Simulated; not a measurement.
Computed results, one entry a study.

## Lattice dynamics of ZrCu (Pm-3m)

The structure is cubic, space group Pm-3m (No. 221). Conventional cell: a = 3.225 Å, b = 3.225 Å, c = 3.225 Å, α = 90.00°, β = 90.00°, γ = 90.00°. Nearest to Zr lie 8 Cu at 2.79 Å. Nearest to Cu lie 8 Zr at 2.79 Å. Farther neighbours are not listed.

* method: DFT PBEsol, scalar-relativistic, plane waves, PAW; PAW set soft_1
* program: unnamed code
* settings of one run: cutoff 420 eV, 16×16×16 k-mesh, 4×4×4 q-mesh, Methfessel-Paxton occupations, smearing width 0.2 eV, PAW set soft 1
* cost: 2 runs, 12 min in all on 4 threads of Arm Neoverse V1, shared host (the runs of this entry)
* notes: The program’s warnings: vibrations at or below zero. With no gap, or one that is small against the smearing, the frequencies hang on the k mesh and the smearing, most of all near Kohn anomalies. The phonon runs are without spin polarisation, although the cell has an odd electron count. The PAW files were made for PBE and serve the other functionals too. These are harmonic frequencies at zero temperature: anharmonic shifts, linewidths and thermal expansion are left out.
* space group (within 0.01 Å): Pm-3m
* volume per atom: 16.8 Å³
* electronic character: no gap on this mesh
* highest optical mode at the zone centre (no LO-TO term): 159 cm⁻¹
* lowest optical zone-centre mode: 159 cm⁻¹
* lowest mode on the q mesh (acoustic modes at Γ apart): -60.2 cm⁻¹
* highest frequency on the path or at a solved wavevector: 203 cm⁻¹
* imaginary modes on the 4×4×4 q mesh: yes

Modes are clearly imaginary (beyond 10i cm⁻¹) at 4 of the 10 irreducible wavevectors, most at q = (0, -0.5, -0.5) (60.2i cm⁻¹), so this structure is not a minimum of the energy. The optical modes at Γ form one degenerate level at 159 cm⁻¹.

[Hosts, paths, dates, database ids (printed as entryN), source tags and the programs' standing remarks are cut or masked in the printed files.]
